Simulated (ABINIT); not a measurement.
## How the form of the self-energy moves the gap of Ag3SI (Pm-3m)

Aim: compare treatments of exchange, screening and correlation for the gap of Ag3SI (Pm-3m).

Program: ABINIT 10.8.3. Level of theory: PBEsol and many-body steps on it, plane waves. Results are calculated unless marked as measured.

Most raw output is cut from this account.

### Step 1. Starting point

Symmetry: Pm-3m, No. 221, cubic system. Conventional cell: a = 4.890 Å, b = 4.890 Å, c = 4.890 Å, α = 90.00°, β = 90.00°, γ = 90.00°. Ag has 2 S at 2.45 Å and 4 I at 3.46 Å and 8 Ag at 3.46 Å nearest. S has 6 Ag at 2.45 Å nearest. Nearest to I lie 12 Ag at 3.46 Å. Farther neighbours and most contacts between anions are not listed.

The cell and positions come from the Crystallography Open Database and are kept as given unless a step says otherwise. Spin-orbit coupling is left out unless a step names it.

### Step 2. Empty states on the mesh, 2×2×2 mesh, 246 bands

This step: ABINIT 10.8.3; DFT, PBEsol, plane waves, norm-conserving pseudopotentials.

The sums over transitions need many empty states on a uniform mesh; this step solves for them.

Contents of run.abi:

```
acell 3*1.0 Angstrom
rprim 
  4.890000000000 0.000000000000 0.000000000000
  0.000000000000 4.890000000000 0.000000000000
  0.000000000000 0.000000000000 4.890000000000
ntypat 3
znucl 47 16 53
natom 5
typat 1 1 1 2 3
xred 
  0.500000000000 0.500000000000 0.000000000000
  0.000000000000 0.500000000000 0.500000000000
  0.500000000000 0.000000000000 0.500000000000
  0.500000000000 0.500000000000 0.500000000000
  0.000000000000 0.000000000000 0.000000000000
pp_dirpath "pseudos"
pseudos "Ag.upf, S.upf, I.upf"
ecut 37
ngkpt 2 2 2
nshiftk 1
shiftk 0 0 0
kptopt 1
chksymbreak 0
iscf -2
irdden 1
istwfk *1
nband 246
nbdbuf 22
tolwfr 1e-09
nstep 60
prtvol 0
indata_prefix "in"
outdata_prefix "out"
tmpdata_prefix "tmp"
```

The run is started by

```console
$ OMP_NUM_THREADS=1 mpirun -n 4 abinit run.abi > log
```

Run time: 3.5 min. Hardware: 4 MPI ranks of Intel Xeon Platinum 8175M at 2.50GHz (Skylake/Cascade Lake), shared host; peak memory 0.58 GiB; 14 min of CPU time.

Numbers from this step:

- gap: 0.6743 eV
- k of the valence top: 0.5, 0.5, 0
- k of the conduction bottom: 0, 0, 0
- least direct gap: 0.9045 eV
- k points computed: 4
- lowest point of the top converged band, above the valence top: 72.2383 eV

On this mesh the gap is 0.674 eV.

The density comes from a self-consistent run that is not shown.

### Step 3. Screening, 2×2×2 mesh, 112 bands, screening to 114.3 eV

The RPA dielectric matrix is built and inverted for each q.

This step: RPA screening on PBEsol, plane waves, norm-conserving pseudopotentials.

Changes to run.abi since step 2:

```diff
@@ -23,10 +23,11 @@
 chksymbreak 0
-iscf -2
-irdden 1
 istwfk *1
-nband 246
-nbdbuf 22
-tolwfr 1e-09
-nstep 60
-prtvol 0
+occopt 1
+irdwfk 1
+optdriver 3
+nband 112
+ecuteps 4.2
+inclvkb 2
+awtr 1
+symchi 1
 indata_prefix "in"
```

The job ended after 60 s (4 MPI ranks; peak memory 1.2 GiB).

Numbers from this step:

```yaml
eps_infinity_with_local_fields_on_this_mesh_along_the_program_s_q_direction: 22.47
the_same_without_local_fields: 24.07
plasma_frequency: 28.73 eV
plane_waves_in_the_screening_matrix: 341
```

Local fields lower ε∞ by 7 %. On a Γ-centred mesh this coarse the value itself is usually too large, while a short band sum pulls it down.

### Step 4. G0W0, Godby-Needs plasmon pole

The self-energy is evaluated for the states that the input lists, and the levels follow from it, in one-shot runs by the linearised quasiparticle equation.

This step: G0W0 on PBEsol, plane waves, norm-conserving pseudopotentials.

Changes to run.abi since step 3:

```diff
@@ -26,8 +26,17 @@
 irdwfk 1
-optdriver 3
+optdriver 4
 nband 112
+gwcalctyp 0
+ecutsigx 37
+symsigma 1
+nkptgw 2
+kptgw 
+  0.5000000000 0.5000000000 0.0000000000
+  0.0000000000 0.0000000000 0.0000000000
+bdgw 
+  34 37
+  33 38
 ecuteps 4.2
-inclvkb 2
-awtr 1
-symchi 1
+irdscr 1
+ppmodel 1
 indata_prefix "in"
```

Elapsed: 24 s, on 4 MPI ranks; peak memory 1.2 GiB; 97 s of CPU time.

This step gave:

```yaml
g0w0_gap_on_the_points_computed: 1.377 eV
starting_gap_on_the_mesh: 0.6743 eV
k_of_the_valence_top: 0.5, 0.5, 0
k_of_the_conduction_bottom: 0, 0, 0
z_at_the_valence_top: 0.79
z_at_the_conduction_bottom: 0.8
least_direct_g0w0_gap_on_the_computed_points: 1.599 eV
```

The gap on the mesh goes from 0.67 eV to 1.38 eV, a correction of +0.70 eV.

### Step 5. G0W0, von der Linden-Horsch plasmon pole

Changes to run.abi since step 4:

```diff
@@ -40,3 +40,3 @@
 irdscr 1
-ppmodel 1
+ppmodel 3
 indata_prefix "in"
```

Elapsed: 18 s, on 4 MPI ranks; peak memory 1.2 GiB.

This step gave:

```
G0W0 gap on the points computed              : 1.343 eV
starting gap on the mesh                     : 0.6743 eV
k of the valence top                         : 0.5, 0.5, 0
k of the conduction bottom                   : 0, 0, 0
Z at the valence top                         : 0.856
Z at the conduction bottom                   : 0.862
least direct G0W0 gap on the computed points : 1.430 eV
```

Against G0W0 in ABINIT (2×2×2 mesh, 112 bands, screening to 114.3 eV, Godby-Needs plasmon pole), the gap moves by −0.034 eV.

### Step 6. G0W0, Engel-Farid plasmon pole

Changes to run.abi since step 5:

```diff
@@ -40,3 +40,3 @@
 irdscr 1
-ppmodel 3
+ppmodel 4
 indata_prefix "in"
```

Elapsed: 14 s, on 4 MPI ranks; peak memory 1.2 GiB.

Numbers from this step:

```
G0W0 gap on the points computed              : 1.329 eV
starting gap on the mesh                     : 0.6743 eV
k of the valence top                         : 0.5, 0.5, 0
k of the conduction bottom                   : 0, 0, 0
least direct G0W0 gap on the computed points : 1.489 eV
```

Against G0W0 in ABINIT (2×2×2 mesh, 112 bands, screening to 114.3 eV, Godby-Needs plasmon pole), the gap moves by −0.048 eV.

### Step 7. One-shot Hartree-Fock

This step: one-shot Hartree-Fock on PBEsol, plane waves, norm-conserving pseudopotentials.

Changes to run.abi since step 6:

```diff
@@ -27,4 +27,4 @@
 optdriver 4
-nband 112
-gwcalctyp 0
+nband 39
+gwcalctyp 5
 ecutsigx 37
@@ -38,5 +38,4 @@
   33 38
-ecuteps 4.2
-irdscr 1
-ppmodel 4
+ixc_sigma 40
+fftgw 31
 indata_prefix "in"
```

Run time: 7.4 s. Hardware: 4 MPI ranks; peak memory 1 GiB.

Numbers from this step:

```
quasiparticle gap on the points computed              : 7.453 eV
starting gap on the mesh                              : 0.6743 eV
k of the valence top                                  : 0.5, 0.5, 0
k of the conduction bottom                            : 0, 0, 0
least direct quasiparticle gap on the computed points : 8.5 eV
```

Against G0W0 in ABINIT (2×2×2 mesh, 112 bands, screening to 114.3 eV, Godby-Needs plasmon pole), the gap moves by +6.076 eV.

### Step 8. Side by side

Times are wall times on 4 MPI ranks of Intel Xeon Platinum 8175M at 2.50GHz (Skylake/Cascade Lake), shared host, good to a factor of about two. A run's time includes the screening step that it read.

```
                                     run   mesh  bands  screening cutoff (eV)  DFT gap (eV)  gap on the mesh (eV)  direct (eV)  ε∞ used   time
          G0W0, Godby-Needs plasmon pole  2×2×2    112                  114.3         0.674                 1.377        1.599    22.47   85 s
G0W0, von der Linden-Horsch plasmon pole  2×2×2    112                  114.3         0.674                 1.343        1.430    22.47   79 s
          G0W0, Engel-Farid plasmon pole  2×2×2    112                  114.3         0.674                 1.329        1.489    22.47   74 s
                   one-shot Hartree-Fock  2×2×2      -                      -         0.674                 7.453        8.500        -  7.4 s
```

### Step 9. Summary of results

```json
{
 "G0W0, Godby-Needs plasmon pole": "1.377 eV",
 "G0W0, von der Linden-Horsch plasmon pole": "1.343 eV",
 "G0W0, Engel-Farid plasmon pole": "1.329 eV",
 "one-shot Hartree-Fock": "7.453 eV",
 "known limits": "not at the basis limit; d shell near the gap, gap tends to lie low; no spin-orbit coupling; coarse k mesh"
}
```

In words: G0W0, von der Linden-Horsch plasmon pole: −0.034 eV against G0W0, Godby-Needs plasmon pole. G0W0, Engel-Farid plasmon pole: −0.048 eV against G0W0, Godby-Needs plasmon pole. One-shot Hartree-Fock: +6.076 eV against G0W0, Godby-Needs plasmon pole. Bare exchange alone opens the gap to 7.45 eV; against G0W0, correlation takes back 6.08 eV. Bands and cutoff are finite, so the gap is not at the basis limit. The miss can reach some tenths of an eV and take either sign; the mesh is an error of its own. In the G0W0 runs levels were corrected at 2 k points alone, so a gap called «on the mesh» is the least over those, and an edge elsewhere would be missed. The 2×2×2 mesh is coarse for this cell, which bears on the long-range parts of exchange and screening. A d shell, filled or nearly so, lies near the gap. One-shot GW converges very slowly in bands there, not always from below, and on a semilocal start the gap tends to come out low; starts rich in exact exchange can overshoot instead. The many-body steps are scalar-relativistic: spin-orbit coupling is not in them.

[Paths, hosts, dates, memory and timing lines, banners, echoed tables and standing remarks are left out of the program output.]

[Logs are printed without paths, hosts, clocks, repeated set-up lines and the standing remarks that a program may print on its own settings, such as how far it seeks lower states.]

[Runs of the session that timed out or met a known fault of the program may be left out.]

[Hosts, paths, dates, database ids (printed as entryN), source tags and the programs' standing remarks are cut or masked in the printed files.]

[G0W0 gaps are taken among the corrected bands and points alone; a level outside them can change the order at an edge.]

[Where the unnamed code stands beside ABINIT at settings called matched, ABINIT's density can come from a denser mesh and the files from another edition; pairs whose starting gaps differed by over 0.03 eV were left out, so agreement reads better than it is.]
